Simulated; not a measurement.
## Cs2HgSe2 (Pbam): G0W0 against the exchange fraction of its start

Wanted: the sensitivity of G0W0 for Cs2HgSe2 (Pbam) to the exact-exchange fraction.

Calculated with an electronic-structure code; G0W0 on a series of starts, plane waves, PAW.

### Step 1. Starting point

It takes space group Pbam (No. 55, orthorhombic). The conventional cell has a = 8.185 Å, b = 10.330 Å, c = 4.711 Å, α = 90.00°, β = 90.00°, γ = 90.00°. Nearest to Cs lie 6 Se at 3.66 to 3.72 Å and 1 Cs at 3.87 Å. Nearest to Hg lie 2 Se at 2.41 Å. Se has 1 Hg at 2.41 Å and 6 Cs at 3.66 to 3.72 Å nearest. Farther neighbours and most contacts between anions are not listed.

The cell and positions come from the Crystallography Open Database and are kept as given unless a step says otherwise. Spin-orbit coupling is left out unless a step names it.

### Step 2. Start PBE

Now the one-shot GW correction: screening in the RPA, then the self-energy of the levels asked for. This step takes PAW set soft_1 files.

This step: G0W0 on PBE, plane waves, PAW; PAW set soft_1.

File input.yaml:

```yaml
crystal:
  lattice:
    - [8.1849, 0.0, 0.0]
    - [0.0, 10.3302, 0.0]
    - [0.0, 0.0, 4.7112]
  atoms:
    - { symbol: Cs, position: [0.39222, 0.83311, 0.5] }
    - { symbol: Cs, position: [0.60778, 0.16689, 0.5] }
    - { symbol: Cs, position: [0.89222, 0.66689, 0.5] }
    - { symbol: Cs, position: [0.10778, 0.33311, 0.5] }
    - { symbol: Hg, position: [0.5, 0.5, 0.0] }
    - { symbol: Hg, position: [0.0, 0.0, 0.0] }
    - { symbol: Se, position: [0.23025, 0.59445, 0.0] }
    - { symbol: Se, position: [0.76975, 0.40555, 0.0] }
    - { symbol: Se, position: [0.73025, 0.90555, 0.0] }
    - { symbol: Se, position: [0.26975, 0.09445, 0.0] }
kpoints:
  mp_grid: { grid: [2, 2, 4] }
hamiltonian:
  xc: pbe
  pseudopotentials: { kind: paw, paw: { folder: soft_1 } }
scf:
  occupations: { method: fixed }
gw:
  n_empty_bands: 1043
  ecut_chi: 110.0
  qp_bands: [v3, c3]
  qp_kpoints: band_edges
  screening: { model: contour_deformation }
```

Command:

```console
$ dft run input.yaml --threads 2 --pin off --max-ram 92160MiB --backend cuda --events-out ev --progress --plain --runs-dir out --devices 1 --max-vram 13GiB
```

Numbers of over 12 decimals in the logs are rounded to 6 here.

What it wrote:

```text
GPUs: using 1 of 1 available (devices: 1).
Engine: dft, x86_64-unknown-linux-gnu
Pseudopotentials: kind: paw
Pseudopotential: Cs, paw, valence charge 9, recommended cutoff 420 eV (normal), soft_1/Cs.paw
Pseudopotential: Hg, paw, valence charge 20, recommended cutoff 420 eV (normal), soft_1/Hg.paw
Pseudopotential: Se, paw, valence charge 16, recommended cutoff 420 eV (normal), soft_1/Se.paw
Functional definition: PBE
  parameter kappa = 0.804
  parameter beta = 0.066725
  exchange = pbe_x(kappa = kappa, mu = beta*pi^2/3)
  correlation = pbe_c(beta = beta)
device memory: the entry about to start is reckoned to put 3.6 GiB on a device that reports 26.4 GiB free (of which the cap on the GPU budget leaves the run 13.0 GiB)
GPU FFT provider: cuFFT
GPU libraries: cuBLAS 13.8.2, cuFFT 12.4.0, cuSOLVER 12.3.4
Crystal: 10 atoms, lattice volume = 398.340 Å³
Basis set: ecut = 420 eV, 7743 PW (Γ)
Bands: 84, of which v1, the nominal top of the filled ones, is band 70 counted from 1 (69 counted from 0)
Symmetry: 8 space group operations
Space group: Pbam (ITA 55), of the structure as read, at distance tolerance 7.4e-5 Å
k-points: 12 of 16
Non-local potential: Cs, projectors of the file, l = 0: 3, l = 1: 2, l = 2: 2, l = 3: 2
Non-local potential: Hg, projectors of the file, l = 0: 3, l = 1: 2, l = 2: 2, l = 3: 1
Non-local potential: Se, projectors of the file, l = 0: 2, l = 1: 2, l = 2: 3, l = 3: 1
PAW form: soft (Blöchl's): semilocal exchange-correlation on the pseudo side does not see the compensation charge
PAW one-centre angular grid: Cs, 194 points (default); XC on 64 Gauss nodes
PAW one-centre angular grid: Hg, 590 points (default); XC on 64 Gauss nodes
PAW one-centre angular grid: Se, 590 points (default); XC on 64 Gauss nodes
Initial density: superposition of atomic densities (chi_scale 0.1, normalization cell, long waves kept (reshape's long-wave potential 0.00 eV rms))
Initial wavefunctions: pseudopotential atomic-orbital guess
GPU buffer pool allocated for 138240 grid points (all kernels)
GPU transforms: local potential and band sums: pruned to the plane-wave sphere, on 60×72×32
Functional: x = pbe(κ = 0.804, μ = 0.219515), c = pbe(β = 0.066725)
SCF iter   1: F=—  HF=-72205.750035 eV  |F-HF|=—  |Δ(HF+E_count)|=         —  Δρ=4.04e-2  dr2=1.64e1  ethr=3.10e-3  ⟨swp⟩=4.7  Hψ=3071  notcnv=0  defer=118
preconditioner: auto → Resta (q_TF=auto, 2.292 Å⁻¹)  ε∞=3.9  [insulator: Δε(μ)=1.864 eV  Ē_g=9.449 eV  n_scr=76 (ndim 8)  ℏωp=16.2 eV  f_vac=0.021  ε∞_Penn≈3.9]
SCF iter   2: F=—  HF=-72201.213053 eV  |F-HF|=—  |Δ(HF+E_count)|=    4.54e0  Δρ=1.74e-2  dr2=2.92e0  ethr=3.10e-3  ⟨swp⟩=3.2  Hψ=1883  notcnv=0  defer=126
SCF iter   3: F=—  HF=-72200.053841 eV  |F-HF|=—  |Δ(HF+E_count)|=    1.16e0  Δρ=5.83e-3  dr2=3.45e-1  ethr=2.09e-3  ⟨swp⟩=4.0  Hψ=2031  notcnv=0  defer=132
SCF iter   4: F=—  HF=-72199.935773 eV  |F-HF|=—  |Δ(HF+E_count)|=   1.18e-1  Δρ=2.07e-3  dr2=3.85e-2  ethr=2.46e-4  ⟨swp⟩=3.2  Hψ=1784  notcnv=0  defer=142
SCF iter   5: F=—  HF=-72199.936390 eV  |F-HF|=—  |Δ(HF+E_count)|=   6.16e-4  Δρ=9.18e-4  dr2=5.57e-3  ethr=2.75e-5  ⟨swp⟩=3.0  Hψ=1954  notcnv=0  defer=144
SCF iter   6: F=—  HF=-72199.937847 eV  |F-HF|=—  |Δ(HF+E_count)|=   1.46e-3  Δρ=3.63e-4  dr2=7.47e-4  ethr=3.98e-6  ⟨swp⟩=2.0  Hψ=1668  notcnv=0  defer=144
SCF iter   7: F=—  HF=-72199.938634 eV  |F-HF|=—  |Δ(HF+E_count)|=   7.87e-4  Δρ=9.72e-5  dr2=4.42e-5  ethr=5.34e-7  ⟨swp⟩=3.0  Hψ=1739  notcnv=0  defer=144
SCF iter   8: F=—  HF=-72199.938715 eV  |F-HF|=—  |Δ(HF+E_count)|=   8.13e-5  Δρ=2.17e-5  dr2=3.57e-6  ethr=3.16e-8  ⟨swp⟩=2.0  Hψ=1405  notcnv=0  defer=140
SCF iter   9: F=—  HF=-72199.938719 eV  |F-HF|=—  |Δ(HF+E_count)|=   3.99e-6  Δρ=8.37e-6  dr2=3.43e-7  ethr=2.55e-9  ⟨swp⟩=2.0  Hψ=1346  notcnv=0  defer=142
SCF iter  10: F=-72199.938719 eV  HF=-72199.938719 eV  |F-HF|=1.47e-8  |Δ(HF+E_count)|=   3.09e-7  Δρ=1.38e-6  dr2=1.56e-8  ethr=7.14e-11  ⟨swp⟩=14.5  Hψ=4899  notcnv=0
SCF 1 converged in 10 iterations: F = -72199.938719 eV  dr2 = 1.56e-8
[...]
device memory: the entry about to start is reckoned to put 4.1 GiB (of the 4.3 GiB reckoned in all, the device holds 0.2 GiB already) on a device that reports 18.2 GiB free (of which the cap on the GPU budget leaves the run 12.8 GiB)
NSCF: frozen V_eff on 12 k-points
[...]
device memory: the entry about to start is reckoned to put 8.1 GiB on a device that reports 17.6 GiB free (of which the cap on the GPU budget leaves the run 13.0 GiB)
NSCF: frozen V_eff on 12 k-points
G₀W₀ screening: q 1/12
[... further progress lines ...]
SCF converged after 10 iterations
Free energy (F): -72199.938719 eV
Harris-Foulkes:  -72199.938719 eV  (|F-HF|=1.47e-8)
Internal energy: -72199.938719 eV  (E = F + TS)
E sigma→0 (E₀):  -72199.938719 eV
Fermi energy:    5.173163 eV
--- Per-component energies (eV) ---
  E_band       = -2932.076774
  E_kinetic    = 2174.522746
  E_local      = -22303.505315  (includes V_loc(G=0)·N_el)
  E_nonlocal   = -1162.171589
  E_hartree    = 10734.170252
  E_xc         = -1484.029521
  E_vxc        = -1417.140791  (∫ρ·V_xc dr)
  E_paw        = -48675.765348  (= ΣΔE_a)
  E_vpaw       = -1692.122606  (= ΣTr[D̂ρ^β])
  E_aug_tail   = -0.000543  (compensation charges beyond the density's cutoff)
  E_ewald      = -11483.159401
  E_smearing   = -0.000000  (= −TS)
  E_closure    = -0.000000  (closes the sum)
  Σ components = -72199.938719   (vs F -72199.938719, Δ=0.00e0)
--- Band table (eV; the first three rows and the last of 12) ---
  k-point 0: bands = [... 66 lower, 4.8315, 4.9859, 5.1111, 5.1461, 7.1768, 8.0338, 8.2945, 8.8750, ... 10 higher]
  k-point 1: bands = [... 66 lower, 4.6053, 4.7043, 4.8464, 4.8545, 7.5854, 8.0473, 8.1582, 8.8896, ... 10 higher]
  k-point 2: bands = [... 66 lower, 4.4693, 4.5926, 4.6310, 4.8666, 7.9747, 8.0084, 8.0294, 8.1734, ... 10 higher]
  k-point 11: bands = [... 66 lower, 4.4959, 4.4959, 5.0727, 5.0727, 7.5731, 7.5731, 8.3470, 8.3470, ... 10 higher]
--- G₀W₀: contour deformation, 7 samples at zero and on the imaginary axis and 1 off it, 16 q-points, 1043 empty bands' worth ---
  eigenvalues of the whole cell's RPA ε∞ on this k-mesh (on a slab, of 1 + 4πα/V) = 3.3175, 3.6068, 4.5780; static W/v taken at q = 0 is 0.257078
  bands read: the sum over 1113 bands ends inside a degenerate multiplet in 9 slots, whose members it reads at an even weight; the widest, k=3: bands 1113 to 1114 (counted from 1) at 1/2 each
  gw.qp_kpoints: band_edges: 12 of 12 stored k-points solved, in 1 pass; an edge of the gap read off the rows below is read off those points alone
    ik  band        ε_KS         Σx   Σc(E_QP)       V_xc       Z   E_QP_lin       E_QP  E_QP is
     0    68      4.9859   -17.5731     2.0308   -14.5485  0.7510     3.9668     3.9921  root
     0    69      5.1111   -17.4270     1.9878   -14.4541  0.7519     4.1021     4.1260  root
     0    70      5.1461   -17.5869     1.9945   -14.6060  0.7524     4.1359     4.1597  root
     0    71      7.1768    -9.4146    -2.9887   -12.8669  0.8032     7.6431     7.6404  root
     0    72      8.0338    -5.1090    -3.1682    -8.5557  0.8093     8.3134     8.3123  root
     0    73      8.2945   -10.6045    -3.3280   -14.5849  0.7858     8.9544     8.9469  root
     1    68      4.7043   -17.0712     2.0862   -13.9830  0.7466     3.6736     3.7024  root
     1    69      4.8464   -17.2206     2.0480   -14.1659  0.7503     3.8123     3.8397  root
     1    70      4.8545   -17.2376     2.0308   -14.2029  0.7510     3.8237     3.8506  root
     1    71      7.5854    -9.8664    -3.0505   -13.4341  0.7959     8.1063     8.1026  root
     1    72      8.0473    -8.2845    -3.2457   -12.0397  0.7972     8.5609     8.5567  root
     1    73      8.1582    -5.5259    -3.1328    -8.9439  0.8066     8.4445     8.4433  root
     2    68      4.5926   -17.0251     2.1263   -13.8755  0.7470     3.5379     3.5693  root
     2    69      4.6310   -17.2095     2.1274   -14.0548  0.7481     3.5727     3.6036  root
[...]
11    69      5.0727   -17.5896     1.9920   -14.6114  0.7524     4.0622     4.0866  root
    11    70      5.0727   -17.5896     1.9920   -14.6114  0.7524     4.0622     4.0866  root
    11    71      7.5731    -5.0437    -3.0504    -8.3459  0.8118     7.8258     7.8249  root
    11    72      7.5731    -5.0437    -3.0504    -8.3459  0.8118     7.8258     7.8249  root
    11    73      8.3470   -10.3413    -3.3903   -14.4101  0.7872     9.0338     9.0255  root
```

The job ended after 5.4 min (1 × NVIDIA H100 80GB HBM3 (shared by 6 runs) with 2 threads of AMD EPYC 7R13 (Zen 3), shared host; peak memory 5.2 GiB; 9.8 min of CPU time).

The column dr2 measures how far the density is from self-consistency, as an energy; F and HF (Harris–Foulkes) agree once it is small.

Numbers from this step:

* bands summed: 1113
* RPA ε∞ on this mesh (eigenvalues): 3.318, 3.607, 4.578
* plane waves in the screening matrix: 1017
* q-points in the mesh: 16
* G0W0 gap on the mesh: 3.446 eV
* k of the valence top: -0.5, 0, 0
* k of the conduction bottom: 0, 0, 0
* starting gap on the mesh: 2.004 eV
* Z at the valence top: 0.7532
* Z at the conduction bottom: 0.8032
* least direct G0W0 gap on the computed points: 3.481 eV

The gap on the mesh goes from 2.00 eV to 3.45 eV, a correction of +1.44 eV. Between the two edge states, bare exchange in place of the xc potential would open the gap by 6.40 eV, and correlation takes back 4.96 eV.

### Step 3. Start PBE with 30 % screened exact exchange

The share of exact exchange in the start is moved, to follow start and result together. These starts are built on PBE, whatever the semilocal base run was.

This step: G0W0 on PBE with a share 0.3 of screened exact exchange (omega 0.2078 1/A), plane waves, PAW; PAW set soft_1.

Edit input.yaml of step 2 so:

```diff
@@ -19,3 +19,6 @@
 hamiltonian:
-  xc: pbe
+  xc:
+    exchange: pbe
+    correlation: pbe
+    exx: { coeff: 0.3, omega: 0.2078 }
   pseudopotentials: { kind: paw, paw: { folder: soft_1 } }
```

What it wrote:

```text
GPUs: using 1 of 1 available (devices: 1).
[...]
davidson cushion auto → on  (no smearing: the cushion is to keep the highest requested band from converging to the state above it; pin scf.eigensolver.cushion to override)
[...]
GPU FFT provider: cuFFT
GPU libraries: cuBLAS 13.8.2, cuFFT 12.4.0, cuSOLVER 12.3.4
Crystal: 10 atoms, lattice volume = 398.340 Å³
Basis set: ecut = 420 eV, 7743 PW (Γ)
Bands: 84, of which v1, the nominal top of the filled ones, is band 70 counted from 1 (69 counted from 0)
Symmetry: 8 space group operations
[...]
k-points: 12 of 16
[...]
GPU buffer pool allocated for 138240 grid points (all kernels)
[...]
SCF iter   1: F=—  HF=-72205.548374 eV  |F-HF|=—  |Δ(HF+E_count)|=         —  Δρ=4.06e-2  dr2=1.64e1  ethr=1.00e-1  ⟨swp⟩=9.3  Hψ=3258  notcnv=0
[...]
0    68      4.2172   -17.5413     1.7138   -15.3158  0.7907     3.7017     3.7056  root
     0    69      4.3663   -17.3997     1.6807   -15.2060  0.7910     3.8496     3.8533  root
     0    70      4.3979   -17.5259     1.6844   -15.3305  0.7913     3.8832     3.8869  root
     0    71      7.5040    -8.7391    -2.8940   -12.0225  0.8355     7.8948     7.8935  root
     0    72      8.2897    -4.8326    -2.9992    -8.0504  0.8399     8.5089     8.5084  root
     0    73      8.7567    -9.8832    -3.1496   -13.5401  0.8224     9.2668     9.2640  root
     1    68      3.9247   -17.0893     1.7553   -14.8109  0.7876     3.3973     3.4017  root
     1    69      4.0743   -17.2234     1.7263   -14.9713  0.7900     3.5444     3.5486  root
[...]
11    70      4.3193   -17.5453     1.6854   -15.3469  0.7917     3.8025     3.8063  root
    11    71      7.7838    -4.7203    -2.9009    -7.8251  0.8422     7.9881     7.9876  root
    11    72      7.7838    -4.7203    -2.9009    -7.8251  0.8422     7.9881     7.9876  root
    11    73      8.8354    -9.6760    -3.2050   -13.4018  0.8234     9.3591     9.3562  root
[key lines of the parts left out:]
Free energy (F): -72239.212429 eV
Fermi energy:    4.431819 eV
```

Wall time 11 min (1 × NVIDIA H100 80GB HBM3 (shared by 6 runs) with 2 threads); peak memory 5.6 GiB; 17 min of CPU time.

Numbers from this step:

* bands summed: 1113
* RPA ε∞ on this mesh (eigenvalues): 2.813, 3.019, 3.741
* plane waves in the screening matrix: 1017
* q-points in the mesh: 16
* G0W0 gap on the mesh: 3.968 eV
* k of the valence top: -0.5, 0, 0
* k of the conduction bottom: 0, 0, 0
* starting gap on the mesh: 3.072 eV
* Z at the valence top: 0.7920
* Z at the conduction bottom: 0.8355
* least direct G0W0 gap on the computed points: 4.007 eV

Against the run with 2×2×4 mesh, 1043 empty bands, screening to 110 eV, PAW set soft_1 files on PBE, the gap moves by +0.52 eV, while the start moved by +1.07 eV.

### Step 4. Start PBE with 35 % screened exact exchange

This step: G0W0 on PBE with a share 0.35 of screened exact exchange (omega 0.2078 1/A), plane waves, PAW; PAW set soft_1.

Edit input.yaml of step 3 so:

```diff
@@ -22,3 +22,3 @@
     correlation: pbe
-    exx: { coeff: 0.3, omega: 0.2078 }
+    exx: { coeff: 0.35, omega: 0.2078 }
   pseudopotentials: { kind: paw, paw: { folder: soft_1 } }
```

What it wrote:

```text
GPUs: using 1 of 1 available (devices: 1).
[...]
GPU FFT provider: cuFFT
GPU libraries: cuBLAS 13.8.2, cuFFT 12.4.0, cuSOLVER 12.3.4
Crystal: 10 atoms, lattice volume = 398.340 Å³
Basis set: ecut = 420 eV, 7743 PW (Γ)
Bands: 84, of which v1, the nominal top of the filled ones, is band 70 counted from 1 (69 counted from 0)
Symmetry: 8 space group operations
[...]
k-points: 12 of 16
[...]
1    68      3.7900   -17.0912     1.7080   -14.9536  0.7934     3.3576     3.3603  root
     1    69      3.9409   -17.2230     1.6801   -15.1102  0.7956     3.5057     3.5083  root
[...]
11    70      4.1885   -17.5380     1.6410   -15.4756  0.7972     3.7647     3.7670  root
    11    71      7.8203    -4.6695    -2.8765    -7.7390  0.8465     8.0137     8.0133  root
    11    72      7.8203    -4.6695    -2.8765    -7.7390  0.8465     8.0137     8.0133  root
    11    73      8.9183    -9.5664    -3.1758   -13.2303  0.8284     9.4089     9.4065  root
[key lines of the parts left out:]
Free energy (F): -72245.837608 eV
Fermi energy:    4.303215 eV
```

The job ended after 11 min (1 × NVIDIA H100 80GB HBM3 (shared by 6 runs) with 2 threads; peak memory 5.6 GiB).

Numbers from this step:

```yaml
bands_summed: 1113
rpa_eps_infinity_on_this_mesh_eigenvalues: 2.751, 2.946, 3.634
plane_waves_in_the_screening_matrix: 1017
g0w0_gap_on_the_mesh: 4.045 eV
k_of_the_valence_top: -0.5, 0, 0
k_of_the_conduction_bottom: 0, 0, 0
starting_gap_on_the_mesh: 3.258 eV
least_direct_g0w0_gap_on_the_computed_points: 4.084 eV
```

Against the run with 2×2×4 mesh, 1043 empty bands, screening to 110 eV, PAW set soft_1 files on PBE with 30 % screened exact exchange, the gap moves by +0.08 eV, while the start moved by +0.19 eV.

(Part 1 of 2 ends here.)

[Paths, hosts, dates, memory and timing lines, banners, echoed tables and standing remarks are left out of the program output.]

[Logs are printed without paths, hosts, clocks, repeated set-up lines and the standing remarks that a program may print on its own settings, such as how far it seeks lower states.]

[Runs of the session that timed out or met a known fault of the program may be left out.]

[Cells called generated may have been cut or substituted from an entry of the Crystallography Open Database or the Materials Project.]

[Hosts, paths, dates, database ids (printed as entryN), source tags and the programs' standing remarks are cut or masked in the printed files.]
